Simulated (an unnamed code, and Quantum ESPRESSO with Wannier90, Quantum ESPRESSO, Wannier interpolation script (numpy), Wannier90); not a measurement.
## Do two codes agree on the Hall response of ZrC?

Aim: run one cell of ZrC through two programs and see how far the Hall conductivities agree.

Method: PBE, plane waves, spinors with spin–orbit coupling; Wannier interpolation, in the unnamed code, and Quantum ESPRESSO with Wannier90.

The database entry behind the starting cell differs from later determinations by our own check (an axis about 0.7 % long against later determinations), so it need not match the best structure at ambient conditions.

## (1) Starting point

Symmetry: Fm-3m, No. 225, cubic system. The conventional cell has a = 4.730 Å, b = 4.730 Å, c = 4.730 Å, α = 90.00°, β = 90.00°, γ = 90.00°. Nearest to Zr lie 6 C at 2.37 Å. Nearest to C lie 6 Zr at 2.37 Å. Farther neighbours are not listed.

The cell is taken from the Crystallography Open Database. 

## (2) Self-consistent run, the unnamed code

A spin Hall current needs spin–orbit coupling here, so the states are spinors from the start. The run fixes the density and the energy scale for the windows of the Wannier step. A path through the zone is solved too, as a test for the model.

Input file input.yaml:

```yaml
crystal:
  lattice:
    - [0.0, 2.365, 2.365]
    - [2.365, 0.0, 2.365]
    - [2.365, 2.365, 0.0]
  atoms:
    - { symbol: Zr, position: [0.5, 0.5, 0.5] }
    - { symbol: C, position: [0.0, 0.0, 0.0] }
kpoints:
  mp_grid: { grid: [8, 8, 8] }
  band_path:
    path:
      - [0.0, 0.0, 0.0]
      - [0.5, 0.0, 0.5]
      - [0.625, 0.25, 0.625]
      - [0.375, 0.375, 0.75]
      - [0.0, 0.0, 0.0]
      - [0.5, 0.5, 0.5]
    npoints: 15
scf:
  occupations: { method: fermi_dirac, width: 0.05 }
  n_extra_bands: 20
  max_iter: 120
hamiltonian:
  xc: pbe
magnetization:
  noncollinear: true
  spin_orbit: true
output:
  write_bands: true
  eigenvalues: true
checkpoint:
  write: ck
```

Run with:

```
$ dft run input.yaml --threads 2 --pin off --max-ram 6144MiB --backend cpu --events-out ev --progress --plain --runs-dir out
```

Numbers of over 12 decimals in the logs are rounded to 6 here.

The program printed:

```text
scf.n_extra_bands = 20 over 16 filled bands (N_el = 16.0): the run solves 36 bands
Engine: dft, aarch64-unknown-linux-gnu
Pseudopotentials: kind: paw_fr
Pseudopotential: Zr, paw_fr, valence charge 12, recommended cutoff 420 eV (normal), Zr.paw#standard-fr
Pseudopotential: C, paw_fr, valence charge 4, recommended cutoff 420 eV (normal), C.paw#standard-fr
Functional definition: PBE
[...]
k-point 0: bands = [... 12 lower, 15.5020, 15.5020, 15.5020, 15.5020, 15.6143, 15.6143, 15.6143, 15.6143, ... 16 higher]
  k-point 1: bands = [... 12 lower, 14.1774, 14.1774, 14.1842, 14.1842, 16.1279, 16.1279, 16.1302, 16.1302, ... 16 higher]
  k-point 2: bands = [... 12 lower, 12.8248, 12.8248, 12.8390, 12.8390, 17.0679, 17.0679, 17.0729, 17.0729, ... 16 higher]
  k-point 28: bands = [... 12 lower, 12.1476, 12.1476, 12.2901, 12.2901, 17.7755, 17.7755, 17.7921, 17.7921, ... 16 higher]
[key lines of the parts left out:]
SCF converged after 7 iterations
Magnetization: |M| = 0.0000 μB,  M = (+0.0000, +0.0000, +0.0000) μB
Free energy (F): -4437.346541 eV
Fermi energy:    14.507655 eV
```

It took 5.3 s on 2 threads of Arm Neoverse V2, shared host; peak memory 0.39 GiB; 10 s of CPU time.

Numbers from this step:

```
Fermi energy : 14.51 eV
```

The run, held to time reversal, converged; its Fermi energy lies at 14.51 eV on this program's zero.

## (3) Wannier functions

The dense sums are done on a tight-binding model made from this coarse mesh. The frozen window covers the Fermi energy, where the model has to be best; the outer window reaches high to give the trial orbitals states to project on.

Trial orbitals: Zr 5s, Zr 5p, Zr 4d, C 2s and C 2p (26 spinor functions). The windows are counted from the Fermi energy of the run before: outer to 44.5 eV above it, frozen to 3.0 eV.

input.yaml, the sections that differ from step 2:

```yaml
kpoints:
  mp_grid: { grid: [8, 8, 8] }
checkpoint:
  read: ck
output:
  wannier:
    kmesh: [5, 5, 5]
    projections:
      - { species: Zr, l: s, shell: 5 }
      - { species: Zr, l: p, shell: 5 }
      - { species: Zr, l: d, shell: 4 }
      - { species: C, l: s, shell: 2 }
      - { species: C, l: p, shell: 2 }
    seedname: w
    disentanglement: { window: [3.16, 58.99], frozen_window: [3.16, 17.51] }
# crystal, scf, hamiltonian, magnetization: as in step 2
```

The program printed:

```text
Zr: the file doesn't list 5p, so it is added from the neutral free atom; the dataset's partial waves leave at most 3.6e-4 of an orbital's norm unspanned inside its sphere
[...]
Crystal: 2 atoms, lattice volume = 26.456 Å³
Basis set: ecut = 420 eV, 531 PW (Γ)
Bands: 36, of which v1, the nominal top of the filled ones, is band 16 counted from 1 (15 counted from 0)
[...]
k-point 0: bands = [... 12 lower, 15.5020, 15.5020, 15.5020, 15.5020, 15.6143, 15.6143, 15.6143, 15.6143, ... 16 higher]
  k-point 1: bands = [... 12 lower, 14.1774, 14.1774, 14.1842, 14.1842, 16.1279, 16.1279, 16.1302, 16.1302, ... 16 higher]
  k-point 2: bands = [... 12 lower, 12.8248, 12.8248, 12.8390, 12.8390, 17.0679, 17.0679, 17.0729, 17.0729, ... 16 higher]
  k-point 28: bands = [... 12 lower, 12.1476, 12.1476, 12.2901, 12.2901, 17.7755, 17.7755, 17.7921, 17.7921, ... 16 higher]
[key lines of the parts left out:]
SCF converged after 3 iterations
Magnetization: |M| = 0.0000 μB,  M = (+0.0000, +0.0000, +0.0000) μB
Free energy (F): -4437.346541 eV
Fermi energy:    14.507661 eV
```

Elapsed: 14 s, on 2 threads; peak memory 0.69 GiB; 26 s of CPU time.

The run wrote the overlaps, projections and energies for the next step.

## (4) Berry-phase sums

Now the model is summed over the zone. Several meshes show the convergence; the finer ones use the symmetry of the state to skip equivalent points.

A script picks the subspace from the projections, lowers the spread by a short descent, and takes spin and orbital operators from the orthonormalised projections. Pairs of states closer than 0.02 eV are damped in the spin and orbital sums (the key broadening serves the optics alone). Meshes are rounded to multiples of the Wannier mesh, and the results are averaged over the point group, which imposes its zeros and equalities. The tops of the windows are set anew from the energies on the Wannier mesh. 

Input file berry.in:

```
seed = w
model = projections
fermi_energy = 14.50766
temperature = 300
threads = 2
electrons = 8
meshes = 30 30 30  60 60 60  90 90 90
reduce_mesh = true
outer_window = 3.16 56.73
frozen_window = 3.16 17.51
subspace_iterations = 15
spread_steps = 150
start = atomic
broadening = 0.1
bands_file = bands.tsv
path = 0 0 0  0.5 0 0.5  0.625 0.25 0.625  0.375 0.375 0.75  0 0 0  0.5 0.5 0.5
check_window = 1.5
```

Run with:

```
$ python berry.py berry.in
```

The program printed:

```text
Wannier interpolation of Berry-phase quantities

 bands 70, functions 26, k-points 125 (5 5 5), neighbours 8
 states in the outer window: 54 to 60; frozen: 8 to 18
 subspace: Omega_I = 20.9986 A^2 after 15 iterations; least singular value of the projections 6.42e-02; spread descent 18 steps; share on the trial orbitals 0.9862
 total spread 34.8695 A^2
   n      centre (A)                     spread (A^2)
   1    2.3650    2.3650    2.3650     2.0201
   2    2.3650    2.3650    2.3650     2.0201
   3    2.3650    2.3650    2.3650     2.1351
   4    2.3650    2.3650    2.3650     2.1351
   5    2.3650    2.3650    2.3650     2.1351
   6    2.3650    2.3650    2.3650     2.1351
[...]
sums are averaged over 96 operations of the point group (48 with time reversal)
 Fermi level of the model for 8 electrons at 300 K: 14.5730 eV (+65 meV from the typed one)

 bands on the path within 1.5 eV of the Fermi level: miss against the run's own, r.m.s. 17.6 meV, largest 91 meV (528 levels)
 model ready after 8 s

 anomalous Hall conductivity at the Fermi level (S/cm)
   mesh            T = 0: yz          zx          xy    |  T: yz          zx          xy       seconds   points summed
   30   30   30          0.0         0.0         0.0  |         0.0         0.0         0.0      15.4     27000
   60   60   60          0.0         0.0         0.0  |         0.0         0.0         0.0       5.3      9000
   90   90   90          0.0         0.0         0.0  |         0.0         0.0         0.0      14.0     24375
 mesh 30 30 30: spin Hall z:xy x:yz y:zx    -367.7    -367.7    -367.7; orbital     581.3     581.3     581.3; Nernst   0.000   0.000   0.000
 mesh 60 60 60: spin Hall z:xy x:yz y:zx    -368.3    -368.3    -368.3; orbital     576.2     576.2     576.2; Nernst   0.000   0.000   0.000
 mesh 90 90 90: spin Hall z:xy x:yz y:zx    -368.8    -368.8    -368.8; orbital     580.1     580.1     580.1; Nernst   0.000   0.000   0.000
 largest part removed by the averaging on the shifted mesh 30 30 30 (noise of model and mesh): ahc 0, shc 3, ohc 46

 at the Fermi level, T = 300 K: states below 8.000, density of states 0.268 /eV a cell
[...]
plasma energies xx yy zz (eV):    3.090    3.090    3.090
[...]
spin Hall conductivity ((hbar/e) S/cm); rows current, columns field
   x         0.0        0.0        0.0
             0.0        0.0     -368.8
             0.0      368.8        0.0
   y         0.0        0.0      368.8
             0.0        0.0        0.0
          -368.8        0.0        0.0
   z         0.0     -368.8        0.0
           368.8        0.0        0.0
             0.0        0.0        0.0
 orbital (atom-centred) Hall conductivity ((hbar/e) S/cm); rows current, columns field
   x         0.0        0.0        0.0
             0.0        0.0      580.1
             0.0     -580.1        0.0
   y         0.0        0.0     -580.1
             0.0        0.0        0.0
           580.1        0.0        0.0
   z         0.0      580.1        0.0
          -580.1        0.0        0.0
             0.0        0.0        0.0
[...]
done after 43 s
```

Wall time 43 s (2 threads); peak memory 0.42 GiB.

Counting electrons on the dense mesh moves the Fermi energy by +65 meV from the typed one; the mesh and smearing of the self-consistent run and the miss of the model all enter. All sums of the script use the moved value.

The model follows the run's bands within 1.5 eV of the Fermi energy to 18 meV r.m.s. and 91 meV at worst, inside the 50 and 400 meV that were set as limits.

On the meshes from coarse to fine the spin Hall component z:xy at 300 K reads -368, -368 and -369 (hbar/e) S/cm. The last step changes it by under 1 %, so at the Fermi energy the sum has settled for this model.

T = 300 K, mesh [90, 90, 90]. The spin Hall conductivity, z:xy = x:yz = y:zx by shift of the Fermi energy, zero at the neutral filling:

```tsv
shift of the Fermi energy (eV)	spin Hall conductivity, z:xy = x:yz = y:zx ((hbar/e) S/cm)
-1.50	20
-1.40	19.5
-1.30	15.4
-1.20	12.8
-1.10	5.7
-1.00	0.8
-0.90	-10
-0.80	-22.6
-0.65	-57.8
-0.55	-106
-0.45	-257
-0.35	-515
-0.25	-469
-0.15	-435
-0.05	-412
0.00	-369
0.05	-296
0.15	-145
0.25	-89.1
0.35	-65.8
0.45	-50.1
0.55	-37.5
0.65	-29.4
0.80	-32.1
0.90	-37
1.00	-33.1
1.10	-3
1.20	18.7
1.30	9.5
1.40	-7.5
1.50	-22.2
```

## (5) The state with spin–orbit coupling, Quantum ESPRESSO

The second program starts from the same cell.

Input file scf.in:

```
&control
  calculation = 'scf', prefix = 'w', outdir = './tmp', pseudo_dir = './pseudo'
/
&system
  ibrav = 0, nat = 2, ntyp = 2
  ecutwfc = 84
  occupations = 'smearing', smearing = 'fd', degauss = 0.003675
  nbnd = 37
  noncolin = .true., lspinorb = .true.
/
&electrons
  conv_thr = 1e-09, mixing_beta = 0.4, mixing_mode = 'local-TF', electron_maxstep = 100
/
CELL_PARAMETERS angstrom
 0.00000000 2.36500000 2.36500000
 2.36500000 0.00000000 2.36500000
 2.36500000 2.36500000 0.00000000
ATOMIC_SPECIES
 Zr 1.0 Zr.upf
 C 1.0 C.upf
ATOMIC_POSITIONS crystal
 Zr 0.50000000 0.50000000 0.50000000
 C 0.00000000 0.00000000 0.00000000
K_POINTS automatic
 8 8 8 0 0 0
```

Run with:

```
$ OMP_NUM_THREADS=1 mpirun -n 2 pw.x -nk 2 -in scf.in > scf.out
```

The program printed:

```text
[excerpt: banner, timings and solver notes left out]
Program PWSCF v.7.5 starts
     bravais-lattice index     =            0
     lattice parameter (alat)  =       6.3204  a.u.
     unit-cell volume          =     178.5336 (a.u.)^3
     number of atoms/cell      =            2
     number of atomic types    =            2
     number of electrons       =        16.00
     number of Kohn-Sham states=           37
[...]
Called by electrons:
     Called by c_bands:
     Called by *egterg:
     Called by h_psi:
     General routines
     Parallel routines
=------------------------------------------------------------------------------=
   JOB DONE.
=------------------------------------------------------------------------------=
=------------------------------------------------------------------------------=
   JOB DONE.
=------------------------------------------------------------------------------=
[key lines of the parts left out:]
!    total energy              =    -113.41444328 Ry
the Fermi energy is    14.6246 ev
convergence has been achieved in   9 iterations
```

This step gave:

- Fermi energy: 14.62 eV

The run, held to time reversal, converged; its Fermi energy lies at 14.62 eV on this program's zero.

## (6) Non-self-consistent run

This interface needs every point of a uniform mesh, without symmetry, and many empty states for the outer window.

Input file nscf.in:

```
&control
  calculation = 'nscf', prefix = 'w', outdir = './tmp', pseudo_dir = './pseudo', verbosity = 'low'
/
&system
  ibrav = 0, nat = 2, ntyp = 2
  ecutwfc = 84
  occupations = 'smearing', smearing = 'fd', degauss = 0.003675
  nbnd = 62
  noncolin = .true., lspinorb = .true.
  nosym = .true., noinv = .true.
/
&electrons
  conv_thr = 1e-09, mixing_beta = 0.4, mixing_mode = 'local-TF', electron_maxstep = 100, diago_full_acc = .true.
/
CELL_PARAMETERS angstrom
 0.00000000 2.36500000 2.36500000
 2.36500000 0.00000000 2.36500000
 2.36500000 2.36500000 0.00000000
ATOMIC_SPECIES
 Zr 1.0 Zr.upf
 C 1.0 C.upf
ATOMIC_POSITIONS crystal
 Zr 0.50000000 0.50000000 0.50000000
 C 0.00000000 0.00000000 0.00000000
K_POINTS crystal
125
 0.0000000000 0.0000000000 0.0000000000 0.00800000
 0.0000000000 0.0000000000 0.2000000000 0.00800000
 0.0000000000 0.0000000000 0.4000000000 0.00800000
 ... (the rest of the uniform mesh)
```

Run with:

```
$ OMP_NUM_THREADS=1 mpirun -n 2 pw.x -nk 2 -in nscf.in > nscf.out
```

The program printed:

```text
[excerpt: banner, timings and solver notes left out]
[banner, memory and clock lines left out]
     bravais-lattice index     =            0
     lattice parameter (alat)  =       6.3204  a.u.
     unit-cell volume          =     178.5336 (a.u.)^3
     number of atoms/cell      =            2
     number of atomic types    =            2
     number of electrons       =        16.00
     number of Kohn-Sham states=           62
     kinetic-energy cutoff     =      84.0000  Ry
     charge density cutoff     =     336.0000  Ry
[...]
Dense  grid:    18499 G-vectors     FFT dimensions: (  40,  40,  40)
     The potential is recalculated from file :
     ./tmp/w.save/charge-density
     Starting wfcs are   28 randomized atomic wfcs +   34 random wfcs
     Band Structure Calculation
     End of band structure calculation
     Number of k-points >= 100: set verbosity='high' to print the bands.
     the Fermi energy is    14.5563 ev
     (compare with:    14.6246 eV, computed in scf)
     XML data file, pseudopotentials, collected wavefunctions
```

Hardware: 2 MPI ranks.

## (7) Overlaps, projections and spin matrices

Overlaps between neighbouring points give spreads and the position operator; the spin matrices serve the spin current.

Input file pw2wan.in:

```
&inputpp
  outdir = './tmp', prefix = 'w', seedname = 'w'
  write_mmn = .true., write_amn = .true., write_spn = .true., spn_formatted = .true.
/
```

Run with:

```
$ OMP_NUM_THREADS=1 mpirun -n 2 pw2wannier90.x -in pw2wan.in > pw2wannier90.out
```

The program printed:

```text
[excerpt: banner, timings and solver notes left out]
[banner, memory and clock lines left out]
     Reading nscf_save data
     ./tmp/w.save/
     IMPORTANT: XC functional enforced from input :
     Exchange-correlation= PBE
                           (   1   4   3   4   0   0   0)
     Any further DFT definition will be discarded
     Please, verify this is what you really want
     Reading collected, re-writing distributed wavefunctions
      Spin CASE ( non-collinear )
  Wannier mode is: standalone
  -----------------
  *** Reading nnkp
  -----------------
[...]
0.707107    0.707107    0.707107  1  1  1    1.000000
[... cut ...]
  *** Compute  A projections
  Number of local k points =      125
  AMN calculated
  ---------------
  *** Compute  M
  ---------------
  Number of local k points =      125
  MMN calculated
  ------------------
  *** Compute  Spin
  ------------------
  Number of local k points =      125
  SPIN calculated
  *** Orbital terms are not computed
  *** SHC terms are not computed
  ----------------
  *** Write bands
  ----------------
  *** Plot info is not printed
  *** Parity info is not printed
  ------------
  *** Stop pp
  ------------
     Internal routines:
     Internal routines:
```

## (8) Wannier90

The subspace is chosen for smoothness across the zone with the frozen states kept; with no localisation steps the functions are the projections of the trial orbitals on that subspace.

Input file w.win:

```
num_wann = 26
num_bands = 54
exclude_bands = 1-8
dis_win_max = 52.64
dis_froz_max = 17.62
dis_num_iter = 40
dis_conv_tol = 1e-7
dis_mix_ratio = 0.8
num_iter = 0
conv_tol = 1e-6
conv_window = 4
num_print_cycles = 50
guiding_centres = true
spinors = true
spn_formatted = true
write_u_matrices = true
begin projections
f=0.500000,0.500000,0.500000:s;p;d
f=0.000000,0.000000,0.000000:s;p
end projections
begin unit_cell_cart
ang
 0.00000000 2.36500000 2.36500000
 2.36500000 0.00000000 2.36500000
 2.36500000 2.36500000 0.00000000
end unit_cell_cart
begin atoms_frac
Zr 0.50000000 0.50000000 0.50000000
C 0.00000000 0.00000000 0.00000000
end atoms_frac
mp_grid = 5 5 5
begin kpoints
 0.0000000000 0.0000000000 0.0000000000
 0.0000000000 0.0000000000 0.2000000000
 0.0000000000 0.0000000000 0.4000000000
 ... (the rest of the uniform mesh)
end kpoints
```

Run with:

```
$ OMP_NUM_THREADS=1 mpirun -n 2 wannier90.x w > wannier90.out
```

The program printed:

```text
[excerpt: banners, tables of k-points and intermediate centres left out]
                                    SYSTEM
                                    ------
                              Lattice Vectors (Ang)
                    a_1     0.000000   2.365000   2.365000
                    a_2     2.365000   0.000000   2.365000
                    a_3     2.365000   2.365000   0.000000
                   Unit Cell Volume:      26.45595  (Ang^3)
                        Reciprocal-Space Vectors (Ang^-1)
                    b_1    -1.328369   1.328369   1.328369
[...]
 All done: wannier90 exiting
```

Wannier90's subspace iteration was stopped at its cap, which is common practice; the check of the interpolation is the first test of the model.

Read from the output:

```
gauge-invariant spread : 22.08 Å²
diagonal spread        : 1.23e-4 Å²
off-diagonal spread    : 16.57 Å²
total spread           : 38.65 Å²
```

Interpolated by postw90 (geninterp) along a path through the zone, the model misses the run's bands near the Fermi energy by 16 meV r.m.s. (76 meV at most).

(Part 1 of 2 ends here.)

[Logs and program files are shortened in this print: banners, set-up blocks, solver, clock and traceback lines can be left out without a mark of their own.]

[Logs are printed without paths, hosts, clocks, repeated set-up lines and the standing remarks that a program may print on its own settings, such as how far it seeks lower states.]

[Hosts, paths, dates, database ids (printed as entryN), source tags and the programs' standing remarks are cut or masked in the printed files.]

[Where a cell is said to come from a database of computed structures, the database is the Materials Project.]

[Lattice constants of own cells that a recipe calls measured were typed without a cited source.]
